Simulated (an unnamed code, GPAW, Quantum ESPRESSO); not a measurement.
# Angle-resolved view of monolayer LiC12, part 5 of 9

Wanted: the bands by layer, the work function or ionisation potential, and valence spectra of monolayer LiC12.

unnamed code, Quantum ESPRESSO 7.5 and GPAW 26.7.0; DFT, LDA, plane-wave PAW, default files, scalar-relativistic (the session's first sound run).

So far, work function, upper face (eV): step 3 (relaxation, LDA) 3.63; step 4 (layer-resolved bands, DOS and potential, LDA) 3.63; step 6 (Quantum ESPRESSO: planar potential) 3.64.

**7. Projected DOS and spectra**

Level of this step: DFT, LDA, plane waves, ultrasoft GBRV pseudopotentials, scalar-relativistic (Quantum ESPRESSO).

projwfc.x splits the states by atom and shell, which the spectra need, since each shell has its own cross section.

projwfc.in reads:

```
&projwfc
  prefix = 'pes'
  outdir = './tmp'
  filpdos = 'pes'
  ngauss = 0
  degauss = 0.01102
  DeltaE = 0.05
  Emin = -29.22
  Emax = 12.78
/
```

The run is started by

```sh
> OMP_NUM_THREADS=1 mpirun -n 4 projwfc.x -in projwfc.in > projwfc.out
```

What it wrote:

```text
[banner, memory and clock lines left out]
Program PROJWFC v.7.5 starts

          URL

     ./tmp/pes.save/

     IMPORTANT: XC functional enforced from input :
     Exchange-correlation= PZ
                           (   1   1   0   0   0   0   0)
     Any further DFT definition will be discarded
     Please, verify this is what you really want

     negative rho (up, down):  4.478E-04 0.000E+00

     Gaussian broadening (read from input): ngauss,degauss=   0    0.011020

     Calling projwave ....
     one sub-group per band group will be used

     linear algebra parallelized on   4 procs

  Problem Sizes
  natomwfc =           53
  nx       =           27
  nbnd     =           37
  nkstot   =           19
  npwx     =         2138
  nkb      =          105

     Atomic states used for projection
     (read from pseudopotential files):

     state #   1: atom   1 (C  ), wfc  1 (l=0 m= 1)
     state #   2: atom   1 (C  ), wfc  2 (l=1 m= 1)
     state #   3: atom   1 (C  ), wfc  2 (l=1 m= 2)
     state #   4: atom   1 (C  ), wfc  2 (l=1 m= 3)
     state #   5: atom   2 (C  ), wfc  1 (l=0 m= 1)
     state #   6: atom   2 (C  ), wfc  2 (l=1 m= 1)
     state #   7: atom   2 (C  ), wfc  2 (l=1 m= 2)
     state #   8: atom   2 (C  ), wfc  2 (l=1 m= 3)
     state #   9: atom   3 (C  ), wfc  1 (l=0 m= 1)
     state #  10: atom   3 (C  ), wfc  2 (l=1 m= 1)
     state #  11: atom   3 (C  ), wfc  2 (l=1 m= 2)
     state #  12: atom   3 (C  ), wfc  2 (l=1 m= 3)
     state #  13: atom   4 (C  ), wfc  1 (l=0 m= 1)
     state #  14: atom   4 (C  ), wfc  2 (l=1 m= 1)
     state #  15: atom   4 (C  ), wfc  2 (l=1 m= 2)
     state #  16: atom   4 (C  ), wfc  2 (l=1 m= 3)
[...]
state #  25: atom   7 (Li ), wfc  1 (l=0 m= 1)
     state #  26: atom   7 (Li ), wfc  2 (l=0 m= 1)
     state #  27: atom   7 (Li ), wfc  3 (l=1 m= 1)
     state #  28: atom   7 (Li ), wfc  3 (l=1 m= 2)
     state #  29: atom   7 (Li ), wfc  3 (l=1 m= 3)
[...]
state #  46: atom  12 (C  ), wfc  1 (l=0 m= 1)
     state #  47: atom  12 (C  ), wfc  2 (l=1 m= 1)
     state #  48: atom  12 (C  ), wfc  2 (l=1 m= 2)
     state #  49: atom  12 (C  ), wfc  2 (l=1 m= 3)
     state #  50: atom  13 (C  ), wfc  1 (l=0 m= 1)
     state #  51: atom  13 (C  ), wfc  2 (l=1 m= 1)
     state #  52: atom  13 (C  ), wfc  2 (l=1 m= 2)
     state #  53: atom  13 (C  ), wfc  2 (l=1 m= 3)

 k =   0.0000000000  0.0000000000  0.0000000000
==== e(   1) =   -45.58449 eV ====
     psi = 0.982*[#  25]
    |psi|^2 = 1.000
==== e(   2) =   -19.81861 eV ====
     psi = 0.105*[#  26]+0.074*[#   1]+0.074*[#   5]+0.074*[#   9]+0.074*[#  13]
          +0.074*[#  17]+0.074*[#  21]+0.074*[#  30]+0.074*[#  34]+0.074*[#  38]
          +0.074*[#  42]+0.074*[#  46]+0.074*[#  50]+0.003*[#  25]
    |psi|^2 = 0.996
==== e(   3) =   -19.73562 eV ====
     psi = 0.183*[#  27]+0.068*[#   1]+0.068*[#   5]+0.068*[#   9]+0.068*[#  13]
          +0.068*[#  17]+0.068*[#  21]+0.068*[#  30]+0.068*[#  34]+0.068*[#  38]
          +0.068*[#  42]+0.068*[#  46]+0.068*[#  50]
    |psi|^2 = 0.995
==== e(   4) =   -12.91930 eV ====
     psi = 0.038*[#   1]+0.038*[#   5]+0.038*[#   9]+0.038*[#  13]+0.038*[#  17]
          +0.038*[#  21]+0.038*[#  30]+0.038*[#  34]+0.038*[#  38]+0.038*[#  42]
          +0.038*[#  46]+0.038*[#  50]+0.022*[#   7]+0.022*[#  19]+0.022*[#  36]
          +0.022*[#  48]+0.022*[#   4]+0.022*[#  12]+0.022*[#  16]+0.022*[#  24]
          +0.022*[#  33]+0.022*[#  41]+0.022*[#  45]+0.022*[#  53]+0.022*[#   3]
          +0.022*[#  11]+0.022*[#  15]+0.022*[#  23]+0.022*[#  32]+0.022*[#  40]
          +0.022*[#  44]+0.022*[#  52]+0.022*[#   8]+0.022*[#  20]+0.022*[#  37]
          +0.022*[#  49]+0.006*[#  28]+0.006*[#  29]
    |psi|^2 = 0.996
==== e(   5) =   -12.91930 eV ====
     psi = 0.038*[#   1]+0.038*[#   5]+0.038*[#   9]+0.038*[#  13]+0.038*[#  17]
          +0.038*[#  21]+0.038*[#  30]+0.038*[#  34]+0.038*[#  38]+0.038*[#  42]
          +0.038*[#  46]+0.038*[#  50]+0.022*[#   7]+0.022*[#  19]+0.022*[#  36]
          +0.022*[#  48]+0.022*[#   4]+0.022*[#  12]+0.022*[#  16]+0.022*[#  24]
          +0.022*[#  33]+0.022*[#  41]+0.022*[#  45]+0.022*[#  53]+0.022*[#   3]
          +0.022*[#  11]+0.022*[#  15]+0.022*[#  23]+0.022*[#  32]+0.022*[#  40]
          +0.022*[#  44]+0.022*[#  52]+0.022*[#   8]+0.022*[#  20]+0.022*[#  37]
          +0.022*[#  49]+0.006*[#  28]+0.006*[#  29]
    |psi|^2 = 0.996
==== e(   6) =   -12.80445 eV ====
     psi = 0.038*[#   1]+0.038*[#   5]+0.038*[#   9]+0.038*[#  13]+0.038*[#  17]
          +0.038*[#  21]+0.038*[#  30]+0.038*[#  34]+0.038*[#  38]+0.038*[#  42]
          +0.038*[#  46]+0.038*[#  50]+0.023*[#   7]+0.023*[#  19]+0.023*[#  36]
[...]
+0.022*[#  49]
    |psi|^2 = 0.995
==== e(   7) =   -12.80445 eV ====
     psi = 0.038*[#   1]+0.038*[#   5]+0.038*[#   9]+0.038*[#  13]+0.038*[#  17]
[...]
+0.022*[#  49]
    |psi|^2 = 0.995
==== e(   8) =   -12.71782 eV ====
     psi = 0.038*[#   1]+0.038*[#   5]+0.038*[#   9]+0.038*[#  13]+0.038*[#  17]
[...]
+0.022*[#  48]
    |psi|^2 = 0.994
==== e(   9) =   -12.71782 eV ====
     psi = 0.038*[#   1]+0.038*[#   5]+0.038*[#   9]+0.038*[#  13]+0.038*[#  17]
[...]
+0.022*[#  48]
    |psi|^2 = 0.994
==== e(  10) =   -12.63638 eV ====
     psi = 0.039*[#   1]+0.039*[#   5]+0.039*[#   9]+0.039*[#  13]+0.039*[#  17]
[...]
+0.022*[#  48]
    |psi|^2 = 0.995
==== e(  11) =   -12.63638 eV ====
     psi = 0.039*[#   1]+0.039*[#   5]+0.039*[#   9]+0.039*[#  13]+0.039*[#  17]
[...]
+0.022*[#  48]
    |psi|^2 = 0.995
==== e(  12) =   -11.17359 eV ====
     psi = 0.081*[#   7]+0.081*[#  19]+0.081*[#  36]+0.081*[#  48]+0.061*[#   4]
[...]
+0.007*[#  27]
    |psi|^2 = 0.987
==== e(  13) =   -11.12734 eV ====
     psi = 0.082*[#   7]+0.082*[#  19]+0.082*[#  36]+0.082*[#  48]+0.061*[#   4]
[...]
+0.004*[#  25]
    |psi|^2 = 0.984
==== e(  14) =   -10.97451 eV ====
     psi = 0.082*[#   8]+0.082*[#  20]+0.082*[#  37]+0.082*[#  49]+0.061*[#   3]
[...]
|psi|^2 = 0.981
==== e(  15) =   -10.91994 eV ====
     psi = 0.082*[#   8]+0.082*[#  20]+0.082*[#  37]+0.082*[#  49]+0.062*[#   3]
[...]
|psi|^2 = 0.985
==== e(  16) =    -8.60810 eV ====
     psi = 0.077*[#   2]+0.077*[#   6]+0.077*[#  10]+0.077*[#  14]+0.077*[#  18]
[...]
+0.077*[#  47]+0.077*[#  51]+0.024*[#  26]+0.009*[#  25]
    |psi|^2 = 0.961
[...]
k =   0.0000000000  0.0962250448  0.0000000000
[...]
psi = 0.981*[#  25]
[...]
+0.003*[#  25]
[...]
+0.067*[#  42]+0.067*[#  46]+0.067*[#  50]
[...]
+0.021*[#  49]+0.004*[#  28]+0.004*[#  29]
[...]
+0.021*[#  49]
[...]
+0.020*[#  53]+0.004*[#  28]+0.004*[#  29]
[...]
+0.020*[#  53]
[...]
+0.026*[#  48]+0.001*[#  28]+0.001*[#  29]
[...]
+0.026*[#  48]
[...]
+0.024*[#  53]+0.002*[#  28]+0.002*[#  29]
[...]
+0.024*[#  53]
[...]
+0.004*[#  46]+0.004*[#  50]
[...]
+0.003*[#  50]+0.003*[#  25]
[...]
+0.005*[#  50]
[...]
+0.077*[#  47]+0.077*[#  51]+0.024*[#  26]+0.009*[#  25]
[...]
+0.080*[#  47]+0.080*[#  51]+0.014*[#  27]
[...]
+0.040*[#   8]+0.040*[#  20]+0.040*[#  37]+0.040*[#  49]
[...]
+0.041*[#   8]+0.041*[#  20]+0.041*[#  37]+0.041*[#  49]
[...]
+0.041*[#   8]+0.041*[#  20]+0.041*[#  37]+0.041*[#  49]
[...]
+0.041*[#   8]+0.041*[#  20]+0.041*[#  37]+0.041*[#  49]
[...]
+0.077*[#  47]+0.077*[#  51]+0.034*[#  28]+0.034*[#  29]
[...]
+0.083*[#  47]+0.083*[#  51]
[...]
+0.083*[#  47]+0.083*[#  51]
[...]
+0.079*[#  47]+0.079*[#  51]+0.016*[#  28]+0.016*[#  29]
[...]
+0.080*[#  47]+0.080*[#  51]+0.016*[#  28]+0.016*[#  29]
[...]
+0.082*[#  47]+0.082*[#  51]
[...]
+0.082*[#  47]+0.082*[#  51]
[...]
+0.004*[#  46]+0.004*[#  50]
[...]
psi = 0.093*[#  26]+0.003*[#  28]+0.003*[#  29]
[...]
+0.002*[#  42]+0.002*[#  46]+0.002*[#  50]
[...]
+0.001*[#  42]+0.001*[#  46]+0.001*[#  50]
[...]
psi = 0.011*[#  26]+0.002*[#  28]+0.002*[#  29]
[...]
k =   0.0000000000  0.1924500897  0.0000000000
[...]
psi = 0.978*[#  25]+0.002*[#  28]+0.002*[#  29]
[...]
+0.002*[#  52]+0.002*[#  53]
[...]
+0.020*[#  49]+0.004*[#  28]+0.004*[#  29]
[...]
+0.020*[#  49]+0.002*[#  27]
[...]
+0.019*[#  53]+0.005*[#  28]+0.005*[#  29]
[...]
+0.022*[#  50]+0.001*[#  25]
[...]
psi = 0.075*[#  26]+0.012*[#  28]+0.012*[#  29]
[...]
psi = 0.013*[#  28]+0.013*[#  29]+0.003*[#  26]
[...]
k =   0.0000000000  0.2886751345  0.0000000000
[...]
psi = 0.976*[#  25]+0.002*[#  28]+0.002*[#  29]
[...]
+0.078*[#  47]+0.078*[#  51]+0.017*[#  28]+0.017*[#  29]
[...]
psi = 0.052*[#  26]+0.023*[#  28]+0.023*[#  29]
[...]
k =   0.0000000000  0.3849001794  0.0000000000
[...]
psi = 0.975*[#  25]+0.002*[#  26]+0.002*[#  28]+0.002*[#  29]
[...]
+0.006*[#  50]+0.004*[#  28]+0.004*[#  29]+0.001*[#  25]
[...]
+0.002*[#  45]+0.002*[#  49]+0.002*[#  52]+0.002*[#  53]
[...]
+0.078*[#  47]+0.078*[#  51]+0.030*[#  28]+0.030*[#  29]
[...]
+0.078*[#  47]+0.078*[#  51]+0.015*[#  28]+0.015*[#  29]
[...]
psi = 0.038*[#  28]+0.038*[#  29]+0.026*[#  26]
[...]
psi = 0.106*[#  27]
[...]
+0.073*[#  47]+0.073*[#  51]+0.036*[#  28]+0.036*[#  29]
[...]
k =   0.0000000000  0.4811252242  0.0000000000
[...]
psi = 0.975*[#  25]+0.002*[#  26]
[...]
+0.017*[#  50]+0.004*[#  27]
[...]
+0.006*[#  50]
[...]
+0.001*[#  2
[... cut ...]
29]+0.022*[#   2]+0.022*[#   6]
[...]
+0.003*[#  48]+0.002*[#  25]
[...]
k =   0.1666666667  0.4811252243  0.0000000000
[...]
psi = 0.974*[#  25]+0.003*[#  26]
[...]
+0.011*[#  37]+0.011*[#  49]
[...]
+0.016*[#  48]+0.012*[#  27]
[...]
+0.018*[#  48]+0.004*[#  27]
[...]
+0.025*[#  50]+0.001*[#  27]
[...]
+0.021*[#  50]
[...]
+0.014*[#  50]+0.004*[#  28]+0.004*[#  29]+0.001*[#  26]
[...]
+0.015*[#  50]
[...]
+0.002*[#  25]
[...]
+0.001*[#  43]+0.001*[#  47]+0.001*[#  51]
[...]
+0.002*[#  50]
[...]
+0.001*[#  50]
[...]
+0.001*[#  36]+0.001*[#  48]
[...]
+0.008*[#  51]+0.003*[#  28]+0.003*[#  29]
[...]
+0.001*[#  50]
[...]
+0.082*[#  47]+0.082*[#  51]+0.007*[#  27]
[...]
+0.083*[#  47]+0.083*[#  51]+0.004*[#  27]
[...]
+0.078*[#  47]+0.078*[#  51]+0.014*[#  27]
[...]
+0.077*[#  47]+0.077*[#  51]+0.009*[#  28]+0.009*[#  29]
    |psi|^2 = 0.942
==== e(  29) =     4.56627 eV ====
     psi = 0.079*[#   2]+0.079*[#   6]+0.079*[#  10]+0.079*[#  14]+0.079*[#  18]
[...]
+0.079*[#  47]+0.079*[#  51]+0.004*[#  27]
    |psi|^2 = 0.958
==== e(  30) =     4.79569 eV ====
     psi = 0.228*[#  28]+0.228*[#  29]+0.150*[#  26]+0.006*[#   2]+0.006*[#   6]
[...]
+0.003*[#  46]+0.003*[#  50]
    |psi|^2 = 0.721
==== e(  31) =     5.91397 eV ====
     psi = 0.142*[#  27]+0.002*[#   2]+0.002*[#   6]+0.002*[#  10]+0.002*[#  14]
[...]
+0.002*[#  43]+0.002*[#  47]+0.002*[#  51]
    |psi|^2 = 0.176
==== e(  32) =     6.22268 eV ====
     psi = 0.145*[#  28]+0.145*[#  29]+0.053*[#  26]+0.004*[#   2]+0.004*[#   6]
[...]
|psi|^2 = 0.412
==== e(  33) =     6.46122 eV ====
     psi = 0.073*[#   2]+0.073*[#   6]+0.073*[#  10]+0.073*[#  14]+0.073*[#  18]
[...]
|psi|^2 = 0.924
==== e(  34) =     6.52011 eV ====
     psi = 0.155*[#  26]+0.082*[#  28]+0.082*[#  29]+0.002*[#   2]+0.002*[#   6]
[...]
+0.002*[#  35]+0.002*[#  39]+0.002*[#  43]+0.002*[#  47]+0.002*[#  51]
          +0.001*[#  25]
    |psi|^2 = 0.358
==== e(  35) =     7.00675 eV ====
     psi = 0.078*[#   2]+0.078*[#   6]+0.078*[#  10]+0.078*[#  14]+0.078*[#  18]
          +0.078*[#  22]+0.078*[#  31]+0.078*[#  35]+0.078*[#  39]+0.078*[#  43]
          +0.078*[#  47]+0.078*[#  51]+0.007*[#  27]
    |psi|^2 = 0.950
==== e(  36) =     7.31781 eV ====
     psi = 0.120*[#  28]+0.120*[#  29]+0.025*[#   1]+0.025*[#   5]+0.025*[#   9]
          +0.025*[#  13]+0.025*[#  17]+0.025*[#  21]+0.025*[#  30]+0.025*[#  34]
          +0.025*[#  38]+0.025*[#  42]+0.025*[#  46]+0.025*[#  50]+0.014*[#  26]
          +0.006*[#   8]+0.006*[#  20]+0.006*[#  37]+0.006*[#  49]+0.006*[#   3]
          +0.006*[#  11]+0.006*[#  15]+0.006*[#  23]+0.006*[#  32]+0.006*[#  40]
          +0.006*[#  44]+0.006*[#  52]+0.005*[#   4]+0.005*[#  12]+0.005*[#  16]
          +0.005*[#  24]+0.005*[#  33]+0.005*[#  41]+0.005*[#  45]+0.005*[#  53]
          +0.004*[#   7]+0.004*[#  19]+0.004*[#  36]+0.004*[#  48]+0.002*[#
```

Numbers from this step:

```
share of occupied states in no projected shell : 0.0047 of the occupied states in the window
DOS at the Fermi level                         : 1.931 states/eV/cell
```

(Part 5 of 9 ends here.)

[Logs are printed without paths, hosts, clocks, repeated set-up lines and the standing remarks that a program may print on its own settings, such as how far it seeks lower states.]

[Hosts, paths, dates, database ids (printed as entryN), source tags and the programs' standing remarks are cut or masked in the printed files.]

[Maps of the electrostatic potential energy from the unnamed code leave out the sawtooth potential of an applied field or a dipole correction, so their vacuum need not be flat; work functions include it.]
